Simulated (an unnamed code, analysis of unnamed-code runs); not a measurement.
**Na-H pair in ZnO: local vibrational mode against experiment**

Subject: Na-H pair in ZnO. Wanted: its local vibrational mode, in one set-up (HSE06, 72-site cell, PBE lattice, 420 eV, k: the zone centre alone, relaxed with the hybrid, anharmonic cut along the mode). The model is a cell of 72 host atoms with Na put on another atom's site and H put in between. The frequencies come from force constants among the defect atom and its neighbours, with the masses of the isotopes named. Exact exchange opens the gap, stiffens bonds and lessens the self-interaction error, at many times the cost.

**The experiment.** O-H stretch, 1H: 3304 cm⁻¹ at 9 K, by FTIR absorption (“Critical increase in Na-doping facilitates acceptor band movements that yields ~180 meV shallow hole conduction in ZnO bulk crystals”, 2017, pmc:5341155). The runs below try to reproduce this.

Method: plane-wave PAW DFT, HSE06; relaxation of all atoms of a defect supercell, in the unnamed code.

Report form: the programs' logs are mostly left out.

## Step 1: The structure

The cell holds 73 atoms: 35 Zn, 36 O, 1 Na and 1 H. Cell: a = 9.839 Å, b = 9.839 Å, c = 10.587 Å, α = 90.0°, β = 90.0°, γ = 120.0°. It derives from ZnO (space group P6_3mc). Nearest the centre at fractional (0.556, 0.444, 0.642): O39 at 0.50 Å, H73 at 1.51 Å, Na38 at 1.51 Å, Zn61 at 2.21 Å, Zn29 at 2.21 Å, Zn37 at 2.21 Å, O60 at 2.86 Å, O28 at 2.86 Å.

The host's primitive cell comes from a first run (plane-wave PAW DFT, PBE; relaxation of the host's cell and atoms): vectors of 3.280, 3.280 and 5.293 Å. That is 12.33 Å³ an atom, 3.6 % over the diffraction cell's volume. The supercell is built on it.

## Step 2: Relaxation, charge 0

Every later number rests on the structure around the defect, so the atoms are relaxed at the host's lattice first.

relax/input.yaml

```yaml
relax:
  f_tol: 0.01
  max_steps: 80
  random_displacement: { amplitude: 0.02, seed: 891 }
crystal:
  lattice:
    - [9.83856037, 0.0, 0.0]
    - [-4.91928019, 8.52044322, 0.0]
    - [0.0, 0.0, 10.58650121]
  atoms:
    - { symbol: Zn, position: [0.111111111, 0.222222222, 0.249983547] }
    - { symbol: Zn, position: [0.222222222, 0.111111111, -1.6453e-05] }
    - { symbol: O, position: [0.222222222, 0.111111111, 0.189521453] }
    - { symbol: O, position: [0.111111111, 0.222222222, 0.439521453] }
    - { symbol: Zn, position: [0.111111111, 0.222222222, 0.749983547] }
    - { symbol: Zn, position: [0.222222222, 0.111111111, 0.499983547] }
    - { symbol: O, position: [0.222222222, 0.111111111, 0.689521453] }
    - { symbol: O, position: [0.111111111, 0.222222222, 0.939521453] }
[... 61 atom lines left out ...]
    - { symbol: Zn, position: [0.888888889, 0.777777778, 0.499983547] }
    - { symbol: O, position: [0.888888889, 0.777777778, 0.689521453] }
    - { symbol: O, position: [0.777777778, 0.888888889, 0.939521453] }
    - { symbol: H, position: [0.555555999, 0.444444001, 0.784609453] }
basis:
  ecutwfc: 420
  xc_grid: 2
hamiltonian:
  xc: hse06
kpoints:
  mp_grid: { grid: [1, 1, 1] }
scf:
  occupations: { method: fermi_dirac, width: 0.01 }
  max_iter: 120
output:
  forces: true
checkpoint:
  write: "../relax.run"
  compress: false
  write_wavefunctions: true
  write_every: 100000
```

Started as:

```bash
$ dft run input.yaml --threads 32 --pin off --max-ram 84787MiB --backend cuda --events-out ev --progress --plain --runs-dir out --max-vram 78GiB
```

The job ended after 35 s (1 × NVIDIA GB200 with 32 threads of Arm Neoverse V2, shared host; peak memory 1.9 GiB; 1.9 min of CPU time).

Relaxation path:

```
step  energy less that of the first step (eV)  largest force component (eV/Å)
   1                                   0.0000                          3.5827
   2                                  -1.4535                          2.2547
   3                                  -2.1159                          0.3270
   4                                  -2.1490                          0.0451
   5                                  -2.1516                          0.0266
   6                                  -2.1517                          0.0970
   7                                  -2.1521                          0.0056
   8                                  -2.1521                          0.0057
```

The atoms that moved most (Å, from the sites as typed, ahead of the random displacement, the mean shift of all atoms taken out):

| atom | dx | dy | dz | length |
| --- | --- | --- | --- | --- |
| O39 | 0.001 | 0.000 | 0.360 | 0.360 |
| H73 | 0.005 | 0.000 | 0.317 | 0.317 |
| Zn61 | 0.181 | 0.105 | 0.023 | 0.211 |
| Zn29 | 0.000 | -0.208 | 0.024 | 0.209 |
| Zn37 | -0.179 | 0.103 | 0.025 | 0.208 |
| O36 | -0.150 | 0.087 | -0.040 | 0.178 |
| O60 | 0.150 | 0.087 | -0.040 | 0.178 |
| O28 | 0.000 | -0.173 | -0.040 | 0.178 |

The atoms nearest to the centre after the run:

```
atom  distance (Å)
 O39         0.859
Na38         1.471
 H73         1.823
Zn61         2.400
Zn37         2.403
Zn29         2.403
 O60         3.007
 O28         3.010
 O36         3.011
```

Neighbours of the added atoms: H73: O39 0.96, Zn34 2.11, Zn61 2.20 Å.

Numbers from this step:

- free energy: -138102.8338 eV

The relaxation ends 29 meV an atom lower than the displaced start, with a largest force component of 0.0057 eV/Å.

## Step 3: Local vibrational modes

A local mode lives on the defect and the atoms next to it, so only the sites listed in the input are displaced, which costs far fewer SCF runs than the whole cell would.

This step: plane-wave PAW DFT, HSE06; finite-displacement force constants among the atoms nearest to a defect, the others at rest.

modes/input.yaml

```yaml
crystal:
  lattice:
    - [9.83856037, 0.0, 0.0]
    - [-4.91928019, 8.52044322, 0.0]
    - [0.0, 0.0, 10.58650121]
  atoms:
    - { symbol: Zn, position: [0.110665672, 0.222065528, 0.249161968] }
    - { symbol: Zn, position: [0.220589402, 0.110695454, 0.000108392] }
[... 25 atom lines left out ...]
    - { symbol: O, position: [0.433888251, 0.201780665, 0.435700738] }
    - { symbol: Zn, position: [0.431819722, 0.197662038, 0.752166137] }
[... 1 atom line left out ...]
    - { symbol: O, position: [0.556327161, 0.109855997, 0.688051344] }
[... 4 atom lines left out ...]
    - { symbol: O, position: [0.433869522, 0.565567471, 0.43568773] }
    - { symbol: Zn, position: [0.431924639, 0.56752751, 0.752262483] }
    - { symbol: Na, position: [0.555147036, 0.444319507, 0.50339966] }
    - { symbol: O, position: [0.555239654, 0.444314073, 0.723431092] }
[... 20 atom lines left out ...]
    - { symbol: O, position: [0.79768712, 0.565578894, 0.435691797] }
    - { symbol: Zn, position: [0.801965388, 0.567733135, 0.752125857] }
[... 1 atom line left out ...]
    - { symbol: O, position: [0.889624929, 0.443116914, 0.68803651] }
[... 7 atom lines left out ...]
    - { symbol: O, position: [0.889627238, 0.779989522, 0.688027254] }
[... 1 atom line left out ...]
    - { symbol: H, position: [0.55558777, 0.444253615, 0.814524872] }
basis:
  ecutwfc: 420
  xc_grid: 2
hamiltonian:
  xc: hse06
kpoints:
  mp_grid: { grid: [1, 1, 1] }
scf:
  occupations: { method: fermi_dirac, width: 0.01 }
  max_iter: 120
output: {}
checkpoint:
  read: "../relax.run"
phonons:
  supercell: [1, 1, 1]
  displaced_sites: [38, 72]
```

The job ended after 37 s (1 × NVIDIA GB200 with 32 threads; peak memory 3.1 GiB).

This step gave:

| Property | Result |
| --- | --- |
| free energy | -138102.8338 eV |

The modes with the largest weight on the probed atoms (the light atom of a pair), for the masses of each isotope. Modes of the displaced atoms (local only where they lie over the host's phonons):

```csv
isotopes,mode (cm⁻¹),share of the defect atoms
H,3746,0.944
H,727.1,0.988
H,726.4,0.987
D,2723,0.892
D,518.5,0.957
D,518.3,0.955
```

## Step 4: Point 1 along the mode

A light atom samples the curved part of its well, so the energy is mapped along the mode and the one-dimensional Schrödinger equation solved on it.

This step: plane-wave PAW DFT, HSE06; single point of a defect supercell.

cut0/input.yaml, as its differences from modes/input.yaml of step 3:

```diff
@@ -17,3 +17,3 @@
     - { symbol: Na, position: [0.555147036, 0.444319507, 0.50339966] }
-    - { symbol: O, position: [0.555239654, 0.444314073, 0.723431092] }
+    - { symbol: O, position: [0.555245693, 0.444313027, 0.7250234] }
 [... 20 atom lines left out ...]
@@ -26,3 +26,3 @@
 [... 1 atom line left out ...]
-    - { symbol: H, position: [0.55558777, 0.444253615, 0.814524872] }
+    - { symbol: H, position: [0.555499311, 0.444269187, 0.788506936] }
 basis:
@@ -37,7 +37,5 @@
   max_iter: 120
-output: {}
+output:
+  forces: true
 checkpoint:
   read: "../relax.run"
-phonons:
-  supercell: [1, 1, 1]
-  displaced_sites: [38, 72]
```

The job ended after 7.3 s (1 × NVIDIA GB200 with 32 threads; peak memory 1.7 GiB; 22 s of CPU time).

This step gave:

```yaml
free_energy: -138098.2043 eV
```

The series, run alike:

```
                   run    outcome  energy less the first (eV)  moment (μB)   time
point 1 along the mode  converged                      0.0000         0.00  7.3 s
point 2 along the mode  converged                     -2.6717         0.00  7.9 s
point 3 along the mode  converged                     -3.8772         0.00  7.7 s
point 4 along the mode  converged                     -4.4736         0.00  8.2 s
point 5 along the mode  converged                     -4.5193         0.00  8.5 s
point 6 along the mode  converged                     -4.2529         0.00  8.3 s
point 7 along the mode  converged                     -3.9267         0.00  6.8 s
point 8 along the mode  converged                     -3.5111         0.00  6.9 s
point 9 along the mode  converged                     -3.0809         0.00  7.2 s
```

## Step 5: Anharmonic fundamental

Analysis of the runs above: one-dimensional Schroedinger equation on a polynomial through HSE06 energies along the local mode.

It gives:

| Quantity | Value |
| --- | --- |
| stretch | 3577 cm⁻¹ |
| stretch harmonic | 3746 cm⁻¹ |

Energy against normal coordinate:

| normal coordinate (amu½ Å) | energy (eV) |
| --- | --- |
| -0.285 | 4.63 |
| -0.209 | 1.96 |
| -0.142 | 0.752 |
| -0.071 | 0.156 |
| 0.000 | 0 |
| 0.071 | 0.110 |
| 0.142 | 0.377 |
| 0.209 | 0.703 |
| 0.285 | 1.12 |
| 0.361 | 1.55 |

## Step 6: Summary of results

```json
{"distance from the defect atom to its nearest neighbour": "0.964 Å", "O-H stretch, 1H": "3577 cm⁻¹", "time of the whole chain": "2.4 min on 32 threads and a graphics card"}
```

**Reading.** O-H stretch, 1H: computed 3577 cm⁻¹, measured 3304 cm⁻¹; 273 cm⁻¹ (8 %) above the measurement. The anharmonic cut moves the O-H stretch, 1H from 3746 to 3577 cm⁻¹; a straight cut leaves out the coupling to the other modes. Only the named neighbours move, so modes near the host's band are approximate. Limits: the zone centre alone is a coarse sampling for this cell.

[Logs are printed without paths, hosts, clocks, repeated set-up lines and the standing remarks that a program may print on its own settings, such as how far it seeks lower states.]

[Hosts, paths, dates, database ids (printed as entryN), source tags and the programs' standing remarks are cut or masked in the printed files.]

[For some hosts the program warned that the k-mesh of the response run may be too coarse for force constants and the static dielectric constant; such warnings are not shown here.]
